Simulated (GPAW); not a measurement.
**CsPbCl3 (Pm-3m): changed settings of a GW run in GPAW**

A base run on CsPbCl3 (Pm-3m), then changed inputs.

Method: PBE and many-body steps on it, plane waves, in GPAW 26.7.0.

## (1) The starting structure

The structure is cubic, space group Pm-3m (No. 221). Conventional cell: a = 5.605 Å, b = 5.605 Å, c = 5.605 Å, α = 90.00°, β = 90.00°, γ = 90.00°. Nearest to Cs lie 12 Cl at 3.96 Å. Pb has 6 Cl at 2.80 Å nearest. Cl has 2 Pb at 2.80 Å and 4 Cs at 3.96 Å nearest. Farther neighbours and most contacts between anions are not listed.

Coordinates:

```cif
data_structure
_symmetry_space_group_name_H-M 'Pm-3m'
_symmetry_Int_Tables_number 221
_cell_length_a 5.6050
_cell_length_b 5.6050
_cell_length_c 5.6050
_cell_angle_alpha 90.000
_cell_angle_beta 90.000
_cell_angle_gamma 90.000
_cell_volume 176.09
loop_
_atom_site_label
_atom_site_type_symbol
_atom_site_symmetry_multiplicity
_atom_site_Wyckoff_symbol
_atom_site_fract_x
_atom_site_fract_y
_atom_site_fract_z
_atom_site_occupancy
Cs1 Cs 1 a 0.00000 0.00000 0.00000 1
Pb1 Pb 1 b 0.50000 0.50000 0.50000 1
Cl1 Cl 3 c 0.50000 0.50000 0.00000 1
```

The cell and positions come from the Crystallography Open Database and are kept as given unless a step says otherwise. Spin-orbit coupling is left out unless a step names it.

## (2) Base

This step: GPAW 26.7.0; G0W0 on PBE, plane waves, PAW.

Now the one-shot GW correction: screening in the RPA, then the self-energy of the levels asked for.

Contents of run.py:

```python
import json
import numpy as np
from gpaw.mpi import world
from gpaw.response.g0w0 import G0W0

gw = G0W0('full.gpw',
    filename='gw',
    kpts=[0, 9],
    bands=(20, 24),
    ecut=48,
    nbands=132,
    integrate_gamma='WS',
    ppa=True)
gw.calculate()
res = {mode: {k: v for k, v in r.items() if k != 'sigma_eskwn'}
       for mode, r in gw.all_results.items()}

if world.rank == 0:
    with open('result.json', 'w') as f:
        json.dump(res, f, default=lambda x: x.tolist())
```

Run with:

```
> mpirun -n 8 gpaw python run.py
```

Numbers of over 12 decimals in the logs are rounded to 6 here.

Log:

```text
Using integrator: PointIntegrator
FrequencyGridDescriptor(from 0.000+0.000j to 0.000+27.211j eV, 2 points)
Nonperiodic BCs:  [False False False]
Using integrator: PointIntegrator
FrequencyGridDescriptor(from 0.000+0.000j to 0.000+27.211j eV, 2 points)
Nonperiodic BCs:  [False False False]
  ___  _ _ _
 |   || | | |
 | | || | | |
 |__ ||_____|
 |___|

BZ k-points: Symmetries present (total): 48

  [... matrices ...]
64 k-points: 4 x 4 x 4 Monkhorst-Pack grid + [1/8,1/8,1/8]
10 k-points in the irreducible part of the Brillouin zone
       k-points in crystal coordinates                weights
   0:     0.00000000    0.00000000    0.00000000          1/64
   1:     0.25000000    0.00000000    0.00000000          6/64
   2:     0.25000000    0.25000000    0.00000000         12/64
   3:     0.25000000    0.25000000    0.25000000          8/64
   4:     0.50000000    0.00000000    0.00000000          3/64
   5:     0.50000000    0.25000000    0.00000000         12/64
   6:     0.50000000    0.25000000    0.25000000         12/64
   7:     0.50000000    0.50000000    0.00000000          3/64
   8:     0.50000000    0.50000000    0.25000000          6/64
   9:     0.50000000    0.50000000    0.50000000          1/64

Distributing spins, k-points and bands (1 x 2 x 4) over 8 processes
Number of blocks: 1

Quasi particle states:
k-points (IBZ indices): [0, 9]
Band range: (20, 24)
  [... matrices ...]
Computational parameters:
Plane wave cut-off: 48 eV
Number of bands: 132
Coulomb cutoff: None
Broadening: 0.1 eV

fxc modes: GW
Kernel: RPA
Using Godby-Needs plasmon-pole approximation:
  Fitting energy: i*E0, E0 = 1.000 Hartree
Summing all q:

Calculating screened Coulomb potential
No Coulomb truncation
FrequencyGridDescriptor(from 0.000+0.000j to 0.000+27.211j eV, 2 points)
Removing empty qpoint cache files...

Calculating chi0 body with:
    Ground state adapter containing:
    Number of spins: 1
    Number of kpoints: 64
    Number of irreducible kpoints: 10
    Number of completely occupied states: 22
    Number of partially occupied states: 22
    Occupied states memory: 7.369140625 M / cpu

    Linear response parametrization:
    q_c: [0.0, 0.0, 0.0]
    Number of frequency points: 2
    Planewave cutoff: 48.0
    Number of bands: 132
    Number of planewaves: 147
    Broadening (eta): 1e-06
    comm.size: 8
    kncomm.size: 8
    blockcomm.size: 1

    Memory estimate of potentially large arrays:
        chi0_wGG: 0.659454 M / cpu
Integrating chi0 body.

Symmetries of q_c:
    Direct symmetries (Uq -> q): 48
    Indirect symmetries (TUq -> q): 0
In total 48 allowed symmetries.

  [... matrices ...]
10 groups of equivalent kpoints. 84.375% reduction.

Integral kind: response function
Integrating chi0 head and wings.

Symmetries of q_c:
    Direct symmetries (Uq -> q): 48
    Indirect symmetries (TUq -> q): 0
In total 48 allowed symmetries.

  [... matrices ...]
10 groups of equivalent kpoints. 84.375% reduction.

Integral kind: response function wings

Calculating chi0 body with:
    Ground state adapter containing:
    Number of spins: 1
    Number of kpoints: 64
    Number of irreducible kpoints: 10
    Number of completely occupied states: 22
    Number of partially occupied states: 22
    Occupied states memory: 7.369140625 M / cpu

    Linear response parametrization:
[... the further q-points ...]

Results:
f:      Occupation numbers
eps:     KS-eigenvalues [eV]
vxc:     KS vxc [eV]
exx:     Exact exchange [eV]
sigma:   Self-energies [eV]
dsigma:  Self-energy derivatives
Z:       Renormalization factors
qp:      QP-energies [eV]

k-point 0 (0): (0.000, 0.000, 0.000)                GW
band       f     eps     vxc     exx   sigma  dsigma       Z      qp
                                                                   GW
  20   1.000   0.512 -16.244 -20.617   3.166  -0.271   0.787  -0.438
  21   1.000   0.512 -16.244 -20.617   3.166  -0.271   0.787  -0.438
  22   0.000   6.400  -7.392  -3.753  -3.104  -0.164   0.859   6.860
  23   0.000   7.332  -7.264  -3.491  -2.965  -0.160   0.862   8.028

k-point 1 (9): (0.500, 0.500, 0.500)                GW
band       f     eps     vxc     exx   sigma  dsigma       Z      qp
                                                                   GW
  20   1.000   0.834 -16.525 -20.882   3.167  -0.267   0.789  -0.105
  21   1.000   3.094 -18.661 -20.206   1.524  -0.226   0.816   3.077
  22   0.000   4.962 -11.691  -7.935  -2.727  -0.197   0.835   5.821
  23   0.000   4.962 -11.691  -7.935  -2.727  -0.197   0.835   5.821
```

It took 57 s on 8 MPI ranks of Arm Neoverse V1, shared host; peak memory 3.5 GiB; 7.6 min of CPU time.

This step gave:

* G0W0 gap on the points computed: 2.744 eV
* least direct G0W0 gap on the computed points: 2.744 eV
* Z at the valence top: 0.8157
* Z at the conduction bottom: 0.8353
* starting gap on the mesh: 1.868 eV
* k of the valence top: 0.5, 0.5, 0.5
* k of the conduction bottom: 0.5, 0.5, 0.5

The gap on the mesh goes from 1.87 eV to 2.74 eV, a correction of +0.88 eV.

## (3) Treatment of q = 0

run.py, as its differences from that of step 2:

```diff
@@ -9,5 +9,5 @@
     bands=(20, 24),
-    ecut=48,
-    nbands=132,
-    integrate_gamma='WS',
+    ecut=64,
+    nbands=204,
+    integrate_gamma='sphere',
     ppa=True)
```

Run with:

```
> mpirun -n 8 gpaw python run.py
```

Log:

```text
Using integrator: PointIntegrator
FrequencyGridDescriptor(from 0.000+0.000j to 0.000+27.211j eV, 2 points)
Nonperiodic BCs:  [False False False]
Using integrator: PointIntegrator
FrequencyGridDescriptor(from 0.000+0.000j to 0.000+27.211j eV, 2 points)
Nonperiodic BCs:  [False False False]
  ___  _ _ _
 |   || | | |
 | | || | | |
 |__ ||_____|
 |___|

BZ k-points: Symmetries present (total): 48

  [... matrices ...]
64 k-points: 4 x 4 x 4 Monkhorst-Pack grid + [1/8,1/8,1/8]
10 k-points in the irreducible part of the Brillouin zone
       k-points in crystal coordinates                weights
   0:     0.00000000    0.00000000    0.00000000          1/64
   1:     0.25000000    0.00000000    0.00000000          6/64
   2:     0.25000000    0.25000000    0.00000000         12/64
[...]
8:     0.50000000    0.50000000    0.25000000          6/64
   9:     0.50000000    0.50000000    0.50000000          1/64

Distributing spins, k-points and bands (1 x 2 x 4) over 8 processes
Number of blocks: 1

Quasi particle states:
k-points (IBZ indices): [0, 9]
Band range: (20, 24)
  [... matrices ...]
Computational parameters:
Plane wave cut-off: 64 eV
Number of bands: 204
Coulomb cutoff: None
Broadening: 0.1 eV

fxc modes: GW
Kernel: RPA
Using Godby-Needs plasmon-pole approximation:
  Fitting energy: i*E0, E0 = 1.000 Hartree
Summing all q:

Calculating screened Coulomb potential
No Coulomb truncation
FrequencyGridDescriptor(from 0.000+0.000j to 0.000+27.211j eV, 2 points)
Removing empty qpoint cache files...

Calculating chi0 body with:
    Ground state adapter containing:
    Number of spins: 1
    Number of kpoints: 64
    Number of irreducible kpoints: 10
    Number of completely occupied states: 22
    Number of partially occupied states: 22
[...]
Number of frequency points: 2
    Planewave cutoff: 64.0
    Number of bands: 204
    Number of planewaves: 203
    Broadening (eta): 1e-06
    comm.size: 8
    kncomm.size: 8
    blockcomm.size: 1

    Memory estimate of potentially large arrays:
        chi0_wGG: 1.257599 M / cpu
Integrating chi0 body.

Symmetries of q_c:
    Direct symmetries (Uq -> q): 48
    Indirect symmetries (TUq -> q): 0
In total 48 allowed symmetries.

  [... matrices ...]
10 groups of equivalent kpoints. 84.375% reduction.

Integral kind: response function
Integrating chi0 head and wings.

Symmetries of q_c:
    Direct symmetries (Uq -> q): 48
    Indirect symmetries (TUq -> q): 0
In total 48 allowed symmetries.

  [... matrices ...]
10 groups of equivalent kpoints. 84.375% reduction.

Integral kind: response function wings

Calculating chi0 body with:
    Ground state adapter containing:
    Number of spins: 1
    Number of kpoints: 64
    Number of irreducible kpoints: 10
    Number of completely occupied states: 22
    Number of partially occupied states: 22
    Occupied states memory: 7.369140625 M / cpu

    Linear response parametrization:
[... the further q-points ...]

Results:
f:      Occupation numbers
eps:     KS-eigenvalues [eV]
vxc:     KS vxc [eV]
exx:     Exact exchange [eV]
sigma:   Self-energies [eV]
dsigma:  Self-energy derivatives
Z:       Renormalization factors
qp:      QP-energies [eV]

k-point 0 (0): (0.000, 0.000, 0.000)                GW
band       f     eps     vxc     exx   sigma  dsigma       Z      qp
                                                                   GW
  20   1.000   0.512 -16.244 -20.617   2.938  -0.268   0.788  -0.620
  21   1.000   0.512 -16.244 -20.617   2.938  -0.268   0.788  -0.620
  22   0.000   6.400  -7.392  -3.753  -3.111  -0.162   0.861   6.855
[...]
k-point 1 (9): (0.500, 0.500, 0.500)                GW
band       f     eps     vxc     exx   sigma  dsigma       Z      qp
                                                                   GW
[...]
22   0.000   4.962 -11.691  -7.935  -2.857  -0.196   0.836   5.713
  23   0.000   4.962 -11.691  -7.935  -2.857  -0.196   0.836   5.713
```

Wall time 95 s (8 MPI ranks); peak memory 3.7 GiB.

Numbers from this step:

```
G0W0 gap on the points computed              : 2.861 eV
least direct G0W0 gap on the computed points : 2.861 eV
Z at the valence top                         : 0.8135
Z at the conduction bottom                   : 0.8359
starting gap on the mesh                     : 1.868 eV
k of the valence top                         : 0.5, 0.5, 0.5
k of the conduction bottom                   : 0.5, 0.5, 0.5
```

Against G0W0 in GPAW (4×4×4 mesh, 132 bands, screening to 48 eV, Godby-Needs plasmon pole), the gap moves by +0.117 eV.

## (4) Point outside the list

run.py, as its differences from that of step 3:

```diff
@@ -7,3 +7,3 @@
     filename='gw',
-    kpts=[0, 9],
+    kpts=[15],
     bands=(20, 24),
@@ -11,3 +11,3 @@
     nbands=204,
-    integrate_gamma='sphere',
+    integrate_gamma='WS',
     ppa=True)
```

Run with:

```
> mpirun -n 8 gpaw python run.py
```

Log:

```text
Using integrator: PointIntegrator
FrequencyGridDescriptor(from 0.000+0.000j to 0.000+27.211j eV, 2 points)
Nonperiodic BCs:  [False False False]
Using integrator: PointIntegrator
FrequencyGridDescriptor(from 0.000+0.000j to 0.000+27.211j eV, 2 points)
Nonperiodic BCs:  [False False False]
  ___  _ _ _
 |   || | | |
 | | || | | |
 |__ ||_____|
 |___|

--- the script ended with ---
IndexError: index 15 is out of bounds for axis 0 with size 10
```

Run time: 13 s. Hardware: 8 MPI ranks; peak memory 1.2 GiB.

The run stopped with an error after 13 s.

The program's words: IndexError: index 15 is out of bounds for axis 0 with size 10

The fault put into this input: point outside the list.

## (5) Side by side

Times are wall times on 8 MPI ranks of Arm Neoverse V1, shared host, good to a factor of about two.

| run | mesh | bands | screening cutoff (eV) | DFT gap (eV) | gap on the mesh (eV) | direct (eV) | time |
| --- | --- | --- | --- | --- | --- | --- | --- |
| base | 4×4×4 | 132 | 48 | 1.868 | 2.744 | 2.744 | 57 s |
| treatment of q = 0 | 4×4×4 | 204 | 64 | 1.868 | 2.861 | 2.861 | 95 s |

## (6) Outcome

| Property | Result |
| --- | --- |
| base | 2.744 eV |
| treatment of q = 0 | 2.861 eV |
| known limits | not at the basis limit; no spin-orbit coupling |

**Reading.** Treatment of q = 0: +0.117 eV against base (keys changed: ecut_chi, nbands and integrate_gamma; the shift is their joint effect). Bands and cutoff are finite, so the gap is not at the basis limit. The miss can reach some tenths of an eV and take either sign; the mesh is an error of its own. These stock PAW sets were not made for GW. In the G0W0 runs levels were corrected at 2 k points alone, so a gap called «on the mesh» is the least over those, and an edge elsewhere would be missed. Where an edge is built on 6p states of lead, bismuth or thallium, scalar-relativistic gaps usually stand too wide, by a few tenths to over one eV. This is the ideal cubic cell; many perovskites, halides above all, are cubic only on average, and local tilts or off-centring can widen the gap. The many-body steps are scalar-relativistic: spin-orbit coupling is not in them.

[Paths, hosts, dates, memory and timing lines, banners, echoed tables and standing remarks are left out of the program output.]

[Logs are printed without paths, hosts, clocks, repeated set-up lines and the standing remarks that a program may print on its own settings, such as how far it seeks lower states.]

[Runs of the session that timed out or met a known fault of the program may be left out.]

[Hosts, paths, dates, database ids (printed as entryN), source tags and the programs' standing remarks are cut or masked in the printed files.]
